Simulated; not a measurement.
# NaCl (Halite): a band-gap study from PBE to G0W0 at the band limit, part 2 of 3

The study climbs from cheap functionals to G0W0 on NaCl (Halite) and then asks what each convergence step is worth.

Density functionals, hybrids, G0W0, plane waves, PAW. Known limits of the many-body steps: not at the basis limit; coarse k mesh.

So far. Step 5 (PBE0): The gap stands +2.10 eV against PBE. Step 6 (DDH-PBE0): The gap stands +3.38 eV against PBE; the share of exchange is 0.399, one over an ε∞ of 2.5.

In doubt: masses and optical values from hybrid runs of this build are listed as unsure (step 12), which bears on the screening that GW takes from such a start.

### Step 7. Dielectric tensor

The response to a uniform field gives ε∞, a yardstick for the screening that GW builds on its mesh.

This step: dielectric response by perturbation theory, PBE, plane waves, PAW.

Contents of input.yaml:

```yaml
crystal:
  lattice:
    - [0.0, 2.82005, 2.82005]
    - [2.82005, 0.0, 2.82005]
    - [2.82005, 2.82005, 0.0]
  atoms:
    - { symbol: Na, position: [0.0, 0.0, 0.0] }
    - { symbol: Cl, position: [0.5, 0.5, 0.5] }
kpoints:
  mp_grid: { grid: [6, 6, 6] }
hamiltonian:
  xc: pbe
scf:
  occupations: { method: fixed }
dielectric: {}
```

Run with:

```sh
dft run input.yaml --threads 3 --pin off --max-ram 92160MiB --backend cuda --events-out ev --progress --plain --runs-dir out --devices 1 --max-vram 13GiB
```

Numbers of over 12 decimals in the logs are rounded to 6 here.

Output:

```text
GPUs: using 1 of 1 available (devices: 1).
[...]
GPU FFT provider: cuFFT
GPU libraries: cuBLAS 13.8.2, cuFFT 12.4.0, cuSOLVER 12.3.4
Crystal: 2 atoms, lattice volume = 44.854 Å³
Basis set: ecut = 420 eV, 893 PW (Γ), exchange–correlation on 54×54×54 points (8 copies of the dense FFT grid, shifted against one another)
Bands: 12, of which v1, the nominal top of the filled ones, is band 8 counted from 1 (7 counted from 0)
Symmetry: 48 space group operations
k-points: 30 of 216 (irreducible under 8 space group operations, time reversal used)
[...]
GPU buffer pool allocated for 19683 grid points (all kernels)
[...]
SCF iter   1: F=—  HF=-2569.552079 eV  |F-HF|=—  |Δ(HF+E_count)|=         —  Δρ=9.39e-4  dr2=5.51e-4  ethr=1.77e-3  ⟨swp⟩=5.0  Hψ=1834  notcnv=0  defer=49
[...]
SCF iter  10: F=-2569.551938 eV  HF=-2569.551938 eV  |F-HF|=9.09e-13  |Δ(HF+E_count)|=  7.91e-11  Δρ=1.34e-8  dr2=3.08e-14  ethr=1.00e-12  ⟨swp⟩=4.0  Hψ=1507  notcnv=0
SCF 1 converged in 10 iterations: F = -2569.551938 eV  dr2 = 3.08e-14
[...]
the response reads at least the filled bands of the reference SCF and the lowest empty band at each k-point, and that SCF's band table does not vouch for those bands. The notice of the band table in this run's record says why
[...]
DFPT response loops at Γ: preconditioner auto → none (the input reference at scf.mixing.eps_inf says where Resta's filter doesn't serve); β = 0.50; Broyden in place of MSR1
── the response to a field inside a basis, on 6×6×6 k-points: an SCF that follows is theirs, and a resumed run solves both again ──
[...]
GPU FFT provider: cuFFT
GPU libraries: cuBLAS 13.8.2, cuFFT 12.4.0, cuSOLVER 12.3.4
Bands: 9, of which v1, the nominal top of the filled ones, is band 8 counted from 1 (7 counted from 0)
k-points: 28 of 216 (irreducible under 12 space group operations)
[...]
GPU buffer pool allocated for 19683 grid points (all kernels)
GPU transforms: band sums: pruned to the plane-wave sphere, on 27×27×27
Eigensolver: Dense (28 Hₖ)
[...]
SCF 1 converged in 3 iterations: F = -2569.550655 eV  dr2 = 7.46e-9
[...]
SCF converged after 10 iterations
Free energy (F): -2569.551938 eV
[...]
Internal energy: -2569.551938 eV  (E = F + TS)
E sigma→0 (E₀):  -2569.551938 eV
Fermi energy:    1.104315 eV
[...]
--- Band table (eV; the first three rows and the last of 30) ---
  k-point 0: bands = [... 4 lower, -11.5518, 1.1043, 1.1043, 1.1043, 6.2116, 12.1377, 12.1377, 12.1377]
  k-point 1: bands = [... 4 lower, -11.4718, 0.5050, 1.0355, 1.0355, 7.0238, 11.3795, 12.4140, 12.4140]
  k-point 2: bands = [... 4 lower, -11.3051, -0.4235, 0.9043, 0.9043, 8.1439, 11.1654, 12.2203, 12.2203]
  k-point 29: bands = [... 4 lower, -11.1575, -0.3282, 0.1957, 0.3912, 9.4631, 9.9685, 11.5884, 13.1179]
--- Dielectric response (ions clamped): 3 representative field directions + reference, inside a basis on a mesh of 216 k-points (Σ response iterations 12) ---
  ε∞ (high-frequency dielectric tensor):
        2.504332    -0.000000    -0.000000
       -0.000000     2.504332     0.000000
       -0.000000     0.000000     2.504332
  Born effective charges Z* (e; rows j = field, columns β = displacement):
    site 0:
         1.09804   -0.00000    0.00000
        -0.00000    1.09804   -0.00000
        -0.00000   -0.00000    1.09804
    site 1:
        -1.09804    0.00000   -0.00000
         0.00000   -1.09804    0.00000
         0.00000    0.00000   -1.09804
  Z* charge neutrality: 9.247e-5 e pre-enforcement
  solved inside a basis spanned on kpoints, on 6×6×6 k-points, its susceptibility summed on 10×10×10: ε∞ is read to err by 4.7e-3, Z* by 9.4e-3 e (field_mesh: kpoints solves on kpoints); Z* is corrected for what the basis lacks
```

The job ended after 19 s (1 × NVIDIA H100 80GB HBM3 (shared by 6 runs) with 3 threads of AMD EPYC 7R13 (Zen 3), shared host; peak memory 0.99 GiB; 17 s of CPU time).

Numbers from this step:

| Quantity | Value |
| --- | --- |
| stated error of ε∞ | 0.0047 |

One over ε∞ averages 0.40, above the quarter of exact exchange in PBE0, which should therefore fall short.

High-frequency dielectric tensor:

```
2.50 0.00 0.00
0.00 2.50 0.00
0.00 0.00 2.50
```

### Step 8. G0W0, 6×6×6 mesh, 47 empty bands, screening to 60 eV

G0W0 replaces the xc potential by the self-energy, built once from these orbitals. Only a window of levels is corrected, while the sums run over the empty bands that the input names.

This step: G0W0 on PBE, plane waves, PAW.

Changes to input.yaml since step 7:

```diff
@@ -14,2 +14,7 @@
   occupations: { method: fixed }
-dielectric: {}
+gw:
+  n_empty_bands: 47
+  ecut_chi: 60
+  qp_bands: [v2, c2]
+  qp_kpoints: band_edges
+  screening: { model: contour_deformation }
```

Output:

```text
GPUs: using 1 of 1 available (devices: 1).
[...]
GPU FFT provider: cuFFT
GPU libraries: cuBLAS 13.8.2, cuFFT 12.4.0, cuSOLVER 12.3.4
Crystal: 2 atoms, lattice volume = 44.854 Å³
Basis set: ecut = 420 eV, 893 PW (Γ)
Bands: 12, of which v1, the nominal top of the filled ones, is band 8 counted from 1 (7 counted from 0)
Symmetry: 48 space group operations
[...]
k-points: 16 of 216
[...]
1    10     11.3796    -3.7310    -3.3167    -8.2883  0.8467    12.6363    12.6202  root
[...]
13     7      0.3627   -20.2042     2.8717   -15.5885  0.8027    -1.4200    -1.3814  root
    13     8      0.6826   -20.5805     2.8305   -16.0803  0.8040    -1.0207    -0.9871  root
    13     9      9.4595    -5.8757    -3.2958   -10.4636  0.8462    10.7677    10.7516  root
    13    10     10.2616    -4.0074    -3.1750    -8.3231  0.8498    11.4146    11.4023  root
[key lines of the parts left out:]
SCF converged after 8 iterations
Free energy (F): -2569.551913 eV
Fermi energy:    1.104588 eV
```

Elapsed: 13 s, on 1 × NVIDIA H100 80GB HBM3 (shared by 6 runs) with 3 threads; peak memory 0.99 GiB; 11 s of CPU time.

Numbers from this step:

```
bands summed                                 : 55
RPA ε∞ on this mesh (eigenvalues)            : 2.337, 2.337, 2.337
plane waves in the screening matrix          : 59
G0W0 gap on the mesh                         : 7.601 eV
k of the valence top                         : 0, 0, 0
k of the conduction bottom                   : 0, 0, 0
starting gap on the mesh                     : 5.107 eV
least direct G0W0 gap on the computed points : 7.601 eV
```

The gap on the mesh goes from 5.11 eV to 7.60 eV, a correction of +2.49 eV. Between the two edge states, bare exchange in place of the xc potential would open the gap by 8.30 eV, and correlation takes back 5.80 eV.

### Step 9. G0W0, 6×6×6 mesh, 133 empty bands, screening to 120 eV

Bands and screening cutoff are moved together, since each hides the error of the other.

Changes to input.yaml since step 8:

```diff
@@ -15,4 +15,4 @@
 gw:
-  n_empty_bands: 47
-  ecut_chi: 60
+  n_empty_bands: 133
+  ecut_chi: 120
   qp_bands: [v2, c2]
```

Output:

```text
GPUs: using 1 of 1 available (devices: 1).
[...]
GPU FFT provider: cuFFT
GPU libraries: cuBLAS 13.8.2, cuFFT 12.4.0, cuSOLVER 12.3.4
Crystal: 2 atoms, lattice volume = 44.854 Å³
Basis set: ecut = 420 eV, 893 PW (Γ)
Bands: 12, of which v1, the nominal top of the filled ones, is band 8 counted from 1 (7 counted from 0)
Symmetry: 48 space group operations
[...]
k-points: 16 of 216
[...]
1    10     11.3796    -3.7310    -3.4829    -8.2883  0.8454    12.4658    12.4540  root
[...]
13     7      0.3627   -20.2042     2.6106   -15.5885  0.7967    -1.6952    -1.6424  root
    13     8      0.6826   -20.5805     2.5471   -16.0803  0.7976    -1.3179    -1.2705  root
    13     9      9.4595    -5.8757    -3.4586   -10.4636  0.8442    10.6008    10.5889  root
    13    10     10.2616    -4.0074    -3.3324    -8.3231  0.8485    11.2538    11.2449  root
[key lines of the parts left out:]
SCF converged after 8 iterations
Free energy (F): -2569.551913 eV
Fermi energy:    1.104588 eV
```

The job ended after 16 s (1 × NVIDIA H100 80GB HBM3 (shared by 6 runs) with 3 threads; peak memory 1.1 GiB).

This step gave:

| Quantity | Value |
| --- | --- |
| bands summed | 141 |
| RPA ε∞ on this mesh (eigenvalues) | 2.338, 2.338, 2.338 |
| plane waves in the screening matrix | 137 |
| G0W0 gap on the mesh | 7.812 eV |
| k of the valence top | 0, 0, 0 |
| k of the conduction bottom | 0, 0, 0 |
| starting gap on the mesh | 5.107 eV |
| least direct G0W0 gap on the computed points | 7.812 eV |

Against the run with 6×6×6 mesh, 47 empty bands, screening to 60 eV, the gap moves by +0.21 eV.

### Step 10. G0W0, 6×6×6 mesh, 288 empty bands, screening to 200 eV

Changes to input.yaml since step 9:

```diff
@@ -15,4 +15,4 @@
 gw:
-  n_empty_bands: 133
-  ecut_chi: 120
+  n_empty_bands: 288
+  ecut_chi: 200.0
   qp_bands: [v2, c2]
```

Output:

```text
GPUs: using 1 of 1 available (devices: 1).
[...]
GPU FFT provider: cuFFT
GPU libraries: cuBLAS 13.8.2, cuFFT 12.4.0, cuSOLVER 12.3.4
Crystal: 2 atoms, lattice volume = 44.854 Å³
Basis set: ecut = 420 eV, 893 PW (Γ)
Bands: 12, of which v1, the nominal top of the filled ones, is band 8 counted from 1 (7 counted from 0)
Symmetry: 48 space group operations
[...]
k-points: 16 of 216
[...]
GPU buffer pool allocated for 19683 grid points (all kernels)
[...]
SCF iter   1: F=—  HF=-2569.552052 eV  |F-HF|=—  |Δ(HF+E_count)|=         —  Δρ=9.47e-4  dr2=5.57e-4  ethr=1.77e-3  ⟨swp⟩=4.9  Hψ=979  notcnv=0  defer=24
[...]
SCF iter   8: F=-2569.551913 eV  HF=-2569.551913 eV  |F-HF|=7.71e-9  |Δ(HF+E_count)|=   4.34e-8  Δρ=3.82e-6  dr2=1.05e-8  ethr=6.25e-10  ⟨swp⟩=4.1  Hψ=655  notcnv=0
SCF 1 converged in 8 iterations: F = -2569.551913 eV  dr2 = 1.05e-8
[...]
G₀W₀ screening: q 1/16
[... further progress lines ...]
[...]
SCF converged after 8 iterations
Free energy (F): -2569.551913 eV
[...]
Internal energy: -2569.551913 eV  (E = F + TS)
E sigma→0 (E₀):  -2569.551913 eV
Fermi energy:    1.104588 eV
[...]
--- Band table (eV; the first three rows and the last of 16) ---
  k-point 0: bands = [... 4 lower, -11.5515, 1.1046, 1.1046, 1.1046, 6.2117, 12.1378, 12.1378, 12.1378]
  k-point 1: bands = [... 4 lower, -11.4715, 0.5052, 1.0358, 1.0358, 7.0239, 11.3796, 12.4141, 12.4141]
  k-point 2: bands = [... 4 lower, -11.3048, -0.4233, 0.9046, 0.9046, 8.1440, 11.1655, 12.2205, 12.2205]
  k-point 15: bands = [... 4 lower, -11.1573, -0.3279, 0.1960, 0.3914, 9.4633, 9.9686, 11.5885, 13.1182]
[...]
0     7      1.1046   -21.1212     2.2504   -16.7875  0.7976    -1.0300    -0.9787  root
     0     8      1.1046   -21.1212     2.2504   -16.7875  0.7976    -1.0300    -0.9787  root
     0     9      6.2117    -5.2537    -3.2078    -9.2169  0.8592     6.9711     6.9671  root
     0    10     12.1378    -3.6858    -3.6284    -8.4594  0.8449    13.2964    13.2830  root
     1     7      1.0358   -21.0260     2.2684   -16.6622  0.7973    -1.1122    -1.0596  root
     1     8      1.0358   -21.0260     2.2684   -16.6622  0.7973    -1.1122    -1.0596  root
     1     9      7.0239    -5.8650    -3.2642    -9.9359  0.8534     7.8354     7.8306  root
     1    10     11.3796    -3.7310    -3.5476    -8.2883  0.8450    12.3996    12.3893  root
     2     7      0.9046   -20.8567     2.3039   -16.4348  0.7966    -1.2686    -1.2134  root
     2     8      0.9046   -20.8567     2.3039   -16.4348  0.7966    -1.2686    -1.2134  root
     2     9      8.1440    -5.0959    -3.2958    -9.2420  0.8528     9.0001     8.9944  root
     2    10     11.1655    -5.4691    -3.7514   -10.2697  0.8321    12.2275    12.2147  root
     3     7      0.8419   -20.7805     2.3210   -16.3310  0.7962    -1.3431    -1.2867  root
     3     8      0.8419   -20.7805     2.3210   -16.3310  0.7962    -1.3431    -1.2867  root
     3     9      8.3621    -4.2860    -3.2114    -8.3238  0.8566     9.1939     9.1886  root
     3    10     11.7323    -6.8658    -4.0733   -12.0776  0.8165    12.8892    12.8708  root
     4     7      0.9411   -20.9245     2.2930   -16.5236  0.7970    -1.2208    -1.1667  root
     4     8      0.9411   -20.9245     2.2930   -16.5236  0.7970    -1.2208    -1.1667  root
     4     9      7.2906    -6.0747    -3.3019   -10.2100  0.8512     8.1292     8.1240  root
     4    10     10.9347    -3.2252    -3.4430    -7.6228  0.8505    11.8978    11.8893  root
     5     7      0.7636   -20.6538     2.3315   -16.1894  0.7964    -1.4264    -1.3693  root
     5     8      0.8015   -20.7678     2.3316   -16.3062  0.7963    -1.3851    -1.3284  root
     5     9      8.4143    -5.9029    -3.4171   -10.2381  0.8472     9.3395     9.3324  root
     5    10     10.4637    -3.8833    -3.4390    -8.2611  0.8479    11.4108    11.4026  root
[...]
12     7      0.5091   -20.5204     2.4153   -15.9352  0.7950    -1.7228    -1.6608  root
    12     8      0.5091   -20.5204     2.4153   -15.9352  0.7950    -1.7228    -1.6608  root
    12     9      8.6188    -4.6769    -3.3288    -9.1221  0.8586     9.7450     9.7353  root
    12    10      9.1528    -3.1228    -3.1862    -7.1337  0.8586     9.9828     9.9775  root
    13     7      0.3627   -20.2042     2.4335   -15.5885  0.7950    -1.8837    -1.8195  root
    13     8      0.6826   -20.5805     2.3548   -16.0803  0.7959    -1.5215    -1.4627  root
    13     9      9.4595    -5.8757    -3.5476   -10.4636  0.8433    10.5099    10.4999  root
    13    10     10.2616    -4.0074    -3.4000    -8.3231  0.8480    11.1849    11.1773  root
```

Wall time 18 s (1 × NVIDIA H100 80GB HBM3 (shared by 6 runs) with 3 threads); peak memory 1.4 GiB; 27 s of CPU time.

Numbers from this step:

```
bands summed                                 : 296
RPA ε∞ on this mesh (eigenvalues)            : 2.338, 2.338, 2.338
plane waves in the screening matrix          : 283
q-points in the mesh                         : 216
G0W0 gap on the mesh                         : 7.946 eV
k of the valence top                         : 0, 0, 0
k of the conduction bottom                   : 0, 0, 0
starting gap on the mesh                     : 5.107 eV
Z at the valence top                         : 0.7976
Z at the conduction bottom                   : 0.8592
least direct G0W0 gap on the computed points : 7.946 eV
```

Against the run with 6×6×6 mesh, 133 empty bands, screening to 120 eV, the gap moves by +0.13 eV.

Limits: finite bands, cutoff and mesh. v1 is the top filled band, c1 the lowest empty one. Levels before and after the correction, in eV, zero at the valence-band top of each column:

```
           conduction bottom  valence top
Kohn-Sham               5.11         0.00
     G0W0               7.95         0.00
```

|  | level | occupation | energy (eV) |
| --- | --- | --- | --- |
| Kohn-Sham | Γ v2-v1 | 2 | 0.000 |
| Kohn-Sham | Γ c1 | 0 | 5.107 |
| Kohn-Sham | Γ c2 | 0 | 11.033 |
| G0W0 | Γ v2-v1 | 2 | 0.000 |
| G0W0 | Γ c1 | 0 | 7.946 |
| G0W0 | Γ c2 | 0 | 14.262 |

The parts of the quasiparticle energy at the two band edges (eV; QP = start + Σx + Σc − Vxc):

```csv
run,edge,start,Σx,Σc,Vxc,Z,QP
55 bands,valence top,1.10,-21.12,2.76,-16.79,0.81,-0.47
55 bands,conduction bottom,6.21,-5.25,-3.04,-9.22,0.86,7.14
141 bands,valence top,1.10,-21.12,2.46,-16.79,0.80,-0.77
141 bands,conduction bottom,6.21,-5.25,-3.13,-9.22,0.86,7.04
296 bands,valence top,1.10,-21.12,2.25,-16.79,0.80,-0.98
296 bands,conduction bottom,6.21,-5.25,-3.21,-9.22,0.86,6.97
```

### Step 11. G0W0@PBE, 4×4×4 mesh, 133 empty bands, screening to 120 eV

Only the mesh changes. It samples the long-range screening, which converges on its own terms. Bands and cutoff differ from the step before, so it is read against an earlier run that matches them.

input.yaml, the sections that differ from step 10:

```yaml
kpoints:
  mp_grid: { grid: [4, 4, 4] }
gw:
  n_empty_bands: 133
  ecut_chi: 120
  qp_bands: [v2, c2]
  qp_kpoints: band_edges
  screening: { model: contour_deformation }
# crystal, hamiltonian, scf: as in step 10
```

Output:

```text
GPUs: using 1 of 1 available (devices: 1).
[...]
GPU FFT provider: cuFFT
GPU libraries: cuBLAS 13.8.2, cuFFT 12.4.0, cuSOLVER 12.3.4
Crystal: 2 atoms, lattice volume = 44.854 Å³
Basis set: ecut = 420 eV, 893 PW (Γ)
Bands: 12, of which v1, the nominal top of the filled ones, is band 8 counted from 1 (7 counted from 0)
Symmetry: 48 space group operations
[...]
k-points: 8 of 64
[...]
1    10     11.0805    -4.3405    -3.5205    -8.9284  0.8412    12.1599    12.1479  root
[...]
6     7      0.5113   -20.5438     2.6213   -15.9346  0.7962    -1.5278    -1.4766  root
     6     8      0.5113   -20.5438     2.6213   -15.9346  0.7962    -1.5278    -1.4766  root
     6     9      8.6194    -4.6546    -3.3135    -9.1214  0.8575     9.7837     9.7728  root
     6    10      9.1540    -3.1017    -3.1664    -7.1323  0.8573    10.0243    10.0182  root
[key lines of the parts left out:]
SCF converged after 8 iterations
Free energy (F): -2569.550219 eV
Fermi energy:    1.106933 eV
```

Wall time 13 s (1 × NVIDIA H100 80GB HBM3 (shared by 6 runs) with 3 threads); peak memory 1 GiB.

Numbers from this step:

```
bands summed                                 : 141
RPA ε∞ on this mesh (eigenvalues)            : 2.365, 2.365, 2.365
plane waves in the screening matrix          : 137
G0W0 gap on the mesh                         : 7.824 eV
k of the valence top                         : 0, 0, 0
k of the conduction bottom                   : 0, 0, 0
starting gap on the mesh                     : 5.106 eV
least direct G0W0 gap on the computed points : 7.824 eV
```

Against the run with 6×6×6 mesh, 133 empty bands, screening to 120 eV, the gap moves by +0.012 eV.

### Step 12. G0W0@HSE06, 6×6×6 mesh, 133 empty bands, screening to 120 eV

The same correction from a different start measures what one shot leaves open.

This step: G0W0 on HSE06, plane waves, PAW.

Changes to input.yaml since step 11:

```diff
@@ -9,5 +9,5 @@
 kpoints:
-  mp_grid: { grid: [4, 4, 4] }
+  mp_grid: { grid: [6, 6, 6] }
 hamiltonian:
-  xc: pbe
+  xc: hse06
 scf:
```

Output:

```text
GPUs: using 1 of 1 available (devices: 1).
[...]
GPU FFT provider: cuFFT
GPU libraries: cuBLAS 13.8.2, cuFFT 12.4.0, cuSOLVER 12.3.4
Crystal: 2 atoms, lattice volume = 44.854 Å³
Basis set: ecut = 420 eV, 893 PW (Γ)
Bands: 12, of which v1, the nominal top of the filled ones, is band 8 counted from 1 (7 counted from 0)
Symmetry: 48 space group operations
[...]
k-points: 16 of 216
[...]
1     9      7.4197    -5.5347    -2.9926    -9.2836  0.8751     8.1792     8.1760  root
     1    10     11.8505    -3.5564    -3.1922    -7.6086  0.8689    12.7157    12.7105  root
[...]
13     7     -0.6815   -20.2447     2.1839   -16.6709  0.8261    -2.0881    -2.0713  root
    13     8     -0.3400   -20.5964     2.1363   -17.1100  0.8268    -1.7053    -1.6901  root
    13     9      9.9578    -5.5782    -3.1988    -9.6860  0.8670    10.8723    10.8667  root
    13    10     10.6732    -3.8086    -3.0737    -7.6940  0.8711    11.4892    11.4848  root
[key lines of the parts left out:]
Free energy (F): -2570.498161 eV
Fermi energy:    0.112477 eV
```

Wall time 39 s (1 × NVIDIA H100 80GB HBM3 (shared by 6 runs) with 3 threads); peak memory 1.3 GiB; 43 s of CPU time.

Numbers from this step:

* bands summed: 141
* RPA ε∞ on this mesh (eigenvalues): 2.120, 2.120, 2.120
* plane waves in the screening matrix: 137
* G0W0 gap on the mesh: 8.475 eV
* k of the valence top: 0, 0, 0
* k of the conduction bottom: 0, 0, 0
* starting gap on the mesh: 6.481 eV
* least direct G0W0 gap on the computed points: 8.475 eV

Against the run with 6×6×6 mesh, 133 empty bands, screening to 120 eV on PBE, the gap moves by +0.66 eV, while the start moved by +1.37 eV.

(Continued in part 3 of 3.)

[Paths, hosts, dates, memory and timing lines, banners, echoed tables and standing remarks are left out of the program output.]

[Logs are printed without paths, hosts, clocks, repeated set-up lines and the standing remarks that a program may print on its own settings, such as how far it seeks lower states.]

[Runs of the session that timed out or met a known fault of the program may be left out.]

[Cells called generated may have been cut or substituted from an entry of the Crystallography Open Database or the Materials Project.]

[Hosts, paths, dates, database ids (printed as entryN), source tags and the programs' standing remarks are cut or masked in the printed files.]
